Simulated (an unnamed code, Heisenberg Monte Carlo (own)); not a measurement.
**EuF2: the spin model worked by hand**

Task: from a short table of exchange couplings for EuF2, derive the molecular field and what follows from it.

Main program and level: unnamed code; LDA with U = 6 eV on Eu f; plane-wave spin-polarised DFT, collinear, default PAW files, exchange couplings from one run's states.

Experimental background.

For EuF2, cubic fluorite (earlier literature), “Antiferromagnetic Order in the Rare Earth Halide Perovskites CsEuBr3 and CsEuCl3” (2022, arxiv:2207.14330) quotes earlier work: ordering temperature (Neel temperature) 1 K [literature value quoted for comparison].

The database entry behind the starting cell differs from later determinations by our own check (about 0.8 % short), so it need not match the best structure at ambient conditions.

In doubt: couplings from runs with rigid moments are approximate, which bears on exchange couplings and what follows from them.

### 1. Set-up

The structure is cubic, space group Fm-3m (No. 225). The conventional cell has a = 5.796 Å, b = 5.796 Å, c = 5.796 Å, α = 90.00°, β = 90.00°, γ = 90.00°. Eu has 8 F at 2.51 Å nearest. Nearest to F lie 4 Eu at 2.51 Å. Farther neighbours and most contacts between anions are not listed.

As a file:

```cif
data_structure
_symmetry_space_group_name_H-M 'Fm-3m'
_symmetry_Int_Tables_number 225
_cell_length_a 5.7960
_cell_length_b 5.7960
_cell_length_c 5.7960
_cell_angle_alpha 90.000
_cell_angle_beta 90.000
_cell_angle_gamma 90.000
_cell_volume 194.71
loop_
_atom_site_label
_atom_site_type_symbol
_atom_site_symmetry_multiplicity
_atom_site_Wyckoff_symbol
_atom_site_fract_x
_atom_site_fract_y
_atom_site_fract_z
_atom_site_occupancy
Eu1 Eu 4 a 0.00000 0.00000 0.00000 1
F1 F 8 c 0.75000 0.75000 0.25000 1
```

### 2. Given

Contents of input.yaml:

```yaml
crystal:
  lattice:
    - [0.0, 2.898, 2.898]
    - [5.796, 0.0, 5.796]
    - [5.796, 2.898, 2.898]
  atoms:
    - { symbol: Eu, position: [0.0, 0.0, 0.0], spin: 6.8 }
    - { symbol: Eu, position: [0.0, 0.5, 0.0], spin: -6.8 }
    - { symbol: F, position: [0.25, 0.0, 0.25] }
    - { symbol: F, position: [0.25, 0.5, 0.25] }
    - { symbol: F, position: [0.75, 0.0, 0.75] }
    - { symbol: F, position: [0.75, 0.5, 0.75] }
magnetization:
  spin_polarized: true
kpoints:
  mp_grid: { grid: [8, 4, 8] }
  band_path:
    path:
      - [0.0, 0.0, 0.0]
      - [0.0, 0.5, 0.0]
      - [0.5, 1.0, 0.5]
      - [0.0, 0.0, 0.0]
      - [0.0, 0.5, 0.5]
      - [0.0, 1.0, 0.5]
      - [0.5, 1.5, 1.0]
    npoints: 11
hamiltonian:
  xc: lda
  hubbard:
    sites: [{ species: Eu, l: f, u_eff: 6.0 }]
    projectors: ortho-atomic
scf:
  occupations: { method: fermi_dirac, width: 0.05 }
  lower_state_search: "off"
output:
  write_bands: true
  eigenstates:
    nscf_kmesh: { grid: [8, 4, 8] }
    top_band: c93
    exchange_couplings: { magnetic: [{ species: Eu }] }
checkpoint:
  read: ground.run
```

Started as:

```console
$ dft run input.yaml --threads 4 --pin off --max-ram 8192MiB --backend cpu --events-out ev --progress --plain --runs-dir out
```

Numbers of over 12 decimals in the logs are rounded to 6 here.

What it wrote:

```text
[...]
k-point 1 ↑: bands = [... 27 lower, 8.6670, 8.6819, 8.6969, 8.7849, 11.3928, 12.3058, 14.0929, 14.2647, ... 11 higher]
  k-point 2 ↑: bands = [... 27 lower, 8.6223, 8.6554, 8.7034, 8.7833, 12.3623, 12.7041, 14.0678, 14.2917, ... 11 higher]
  k-point 38 ↓: bands = [... 27 lower, 8.6397, 8.6397, 8.6551, 8.8724, 12.3040, 12.8233, 14.5615, 14.7636, ... 11 higher]
Occupation matrices written to <dir>
[key lines of the parts left out:]
SCF converged after 2 iterations
Magnetization: 0.0000 μB (31.0000 up, 31.0000 down)
Free energy (F): -20317.665800 eV
Fermi energy:    10.039845 eV
```

The job ended after 3.4 min (4 threads of Arm Neoverse V1, shared host; peak memory 2.6 GiB).

This run about the antiferromagnetic state, at constrained moments, gave the couplings below. The convention is E = −Σ J_ij e_i·e_j over ordered pairs of unit vectors, so every pair counts twice and J > 0 favours parallel moments. The Eu atoms that carry the moments see the same couplings, so one of them stands for all; s is +1 for neighbours whose moment is parallel in this state and −1 for opposed ones.

| distance (Å) | neighbours z | s | J (meV) |
| --- | --- | --- | --- |
| 4.10 | 4 | +1 | 0.00412 |
| 4.10 | 8 | -1 | -0.0356 |
| 5.80 | 6 | +1 | -0.00207 |

Shells beyond 5.80 Å are left out: from this cut on the running sum stays, over the next shells, within 2.5 % of the sum out to 10.8 Å, so closeness to the program's value is partly built in; the exercise shows the formula.

### 3. Mean-field temperature

In mean field each spin sees h = 2 J₀ m along its own direction, with J₀ = Σ z s J (the 2 comes from counting each pair twice). For classical unit spins m = coth x − 1/x with x = h/k_BT, which is x/3 for small x, so order sets in at k_BT = 2 J₀/3.

| distance (Å) | z × s × J | term (meV) | running J₀ (meV) | 2 J₀/3k_B (K) |
| --- | --- | --- | --- | --- |
| 4.10 | 4 × (+1) × (0.00412) | 0.0165 | 0.0165 | 0.127 |
| 4.10 | 8 × (-1) × (-0.0356) | 0.285 | 0.301 | 2.33 |
| 5.80 | 6 × (+1) × (-0.00207) | -0.0124 | 0.289 | 2.23 |

With k_B = 0.08617 meV/K: T = 2 × 0.2889 / (3 × 0.08617) = 2.23 K. The program, summing all shells, gives 2.24 K.

### 4. A check against total energies

The energy of a collinear order is −Σ z s J a spin, with the signs s of that order. Summed by program over every pair out to 10.8 Å, against the free energies of self-consistent runs at a smearing of 0.05 eV (meV a magnetic atom, above «antiferro q=(0,1/2,1/2) +−»; q in fractions of the reciprocal vectors of the smallest cell):

| typed order | from the couplings | self-consistent | largest moment (μB) |
| --- | --- | --- | --- |
| antiferro q=(0,0,1/2) +− | 0.275 | 0.0443 | 6.77 |
| ferro + | 0.565 | 0.309 | 6.77 |

### 5. Summary of results

```yaml
j0_from_the_table: 0.289 meV
mean_field_temperature_by_hand: 2.23 K
mean_field_temperature_of_the_program: 2.24 K
```

What this shows: The table gives J₀ = 0.289 meV and a mean-field temperature of 2.23 K, 0.087 % from the program's value. Summed by distance, the neighbours at 4.10 Å support the order most, with 0.301 meV. The couplings miss the energies of the other orders by up to 522 %; leaving out the last 1 Å of pairs moves the sums by under 0.01 meV. Fluctuations lower the estimate: 1.59 K by Tyablikov, 1.62 K by Monte Carlo (own code), smoothed heat-capacity peak and 1.78 K by its susceptibility peak, against 2.24 K in mean field. Possible causes of the miss against experiment: the U used is a customary value; the sums over empty bands are not converged.

**Limits.** The temperatures are classical; the common factor (S+1)/S = 1.3 would raise each of them and widen every miss. On simple test lattices, Monte Carlo cells of this size put the heat-capacity peak about 5 % under the transition. In sibling runs with other settings (the kind of rotation and strain; 1 of 7 at rigid moments) the mean-field temperature, where this order stays the lowest by its couplings, runs from 1.81 to 4.15 K; it is not, or not firmly, in 1 (rigid moments). This exercise is set only for crystals whose listed pairs give the program's mean-field value within 4 %, so that agreement is no test of the method. Temperatures are for classical spins of fixed length. Couplings of f moments are uncertain: rigid ones can be several times the constrained ones, and both can miss. Leaving out the upper third of the empty bands moves the rigid couplings of this run by 18 % of the largest, so the sums are far from converged. The cell is a database entry; whether it is the phase that this substance takes at low temperature was not checked, so the results belong to this structure alone. The program's own search for lower states was off in the run that this rests on. The 4f shell is half filled, so it carries no orbital moment to first order.

Comparison with the measured values:

| quantity | measured | mean field, by hand | Tyablikov | Monte Carlo (own code), smoothed heat-capacity peak | its susceptibility peak |
| --- | --- | --- | --- | --- | --- |
| ordering temperature (K) | 1 | 2.2 (+123.5 %) | 1.6 (+59.4 %) | 1.6 (+62.0 %) | 1.8 (+78.3 %) |

Measured values from arxiv:2207.14330 (2022).

**Verdict.** For the ordering temperature, of the levels listed nearest comes Tyablikov (+59.4 %) and farthest mean field, by hand (+123.5 %). No cell relaxation is part of this session. Limits of convergence are named above.

[Logs and program files are shortened in this print: banners, set-up blocks, solver, clock and traceback lines can be left out without a mark of their own.]

[Logs are printed without paths, hosts, clocks, repeated set-up lines and the standing remarks that a program may print on its own settings, such as how far it seeks lower states.]

[Hosts, paths, dates, database ids (printed as entryN), source tags and the programs' standing remarks are cut or masked in the printed files.]

[Where a cell is said to come from a database of computed structures, the database is the Materials Project.]
